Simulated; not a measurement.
## GaAs (F-43m): vibrational entropy S against temperature, fitted and tested on a withheld row

System: GaAs (F-43m), 1 Ga and 1 As in the cell. Cell as run: a = 4.063, b = 4.063, c = 4.063 Å, angles 60.0, 60.0, 60.0°, 2 atoms. From the study “GaAs (F-43m): from the cell to its phonons”.

Method: DFT PBE, scalar-relativistic, plane waves, PAW. Settings shared by all rows: cutoff 420 eV, 12×12×12 k-mesh, 4×4×4 q-mesh, Gaussian occupations, smearing width 0.02 eV. The program's warnings: phonon interpolation lacks quadrupole term. Without the field, the optical modes at Γ form one degenerate level at 252 cm⁻¹. These are harmonic frequencies at zero temperature: anharmonic shifts, linewidths and thermal expansion are left out.

Harmonic thermodynamic functions per atom, from the density of states. Interpolated from a 4×4×4 q mesh.

Results; the value marked ? is withheld:

```
temperature (K)  vibrational entropy S (J/mol-atom/K)
              0                                  0.00
             50                                  3.95
            100                                 11.70
            200                                 24.80
            300                                     ?
            400                                 40.80
            500                                 46.20
            600                                 50.66
            700                                 54.45
            800                                 57.75
            900                                 60.66
           1000                                 63.27
```

**Question.** Choose a law, fit it, and give the withheld vibrational entropy S (temperature = 300 K).

**Law.** At high temperature the harmonic entropy is S = 3R [ln(T/θ₀) + 1] + b/T², with kθ₀ the geometric mean of ħω, so S − 3R ln T is a straight line in 1/T² (3R = 24.943 J/(mol K), T in K). Only rows from 300 K up are used. In symbols, S − 3R ln T = c0 + c1 (10⁴/T²), with vibrational entropy S in J/mol-atom/K.

**Fit.** Least squares on 7 rows: the means are 0.026951 for 10⁴/T² and -108.908 for S − 3R ln T; the sums about the means are Sxx = 0.00210642 and Sxy = 0.0153867. So c1 = Sxy/Sxx = 7.3047 and c0 = -108.908 − c1 × 0.026951 = -109.104.

```
temperature (K)    10⁴/T²  S − 3R ln T  computed     fit  computed − fit
            400    0.0625    -108.6475     40.80  40.800           0.000
            500      0.04    -108.8135     46.20  46.202          -0.002
            600  0.027778    -108.9012     50.66  50.660           0.000
            700  0.020408    -108.9562     54.45  54.451          -0.001
            800  0.015625    -108.9869     57.75  57.747           0.003
            900  0.012346    -109.0149     60.66  60.661          -0.001
           1000      0.01    -109.0329     63.27  63.272          -0.002
```

The intercept is 3R (1 − ln θ₀), so θ₀ = exp(1 − c0/3R) = 216 K, or 150 cm⁻¹.

**Prediction.** At temperature = 300 K, 10⁴/T² = 0.11111, the fit gives S − 3R ln T = -108.2924, so the law predicts 33.979 J/mol-atom/K. The computed value is 33.97 J/mol-atom/K, 0.009 below the prediction (under 0.1 % of it). The row lies beyond the fitted rows, so this is an extrapolation.

Run time: 6.5 min on 4 threads of Arm Neoverse V1, shared host (DFPT phonons, PBE, GaAs, 2 atoms, k-mesh 12×12×12, cutoff 420 eV, q-mesh 4×4×4).

[Logs are printed without paths, hosts, clocks, repeated set-up lines and the standing remarks that a program may print on its own settings, such as how far it seeks lower states.]

[Hosts, paths, dates, database ids (printed as entryN), source tags and the programs' standing remarks are cut or masked in the printed files.]
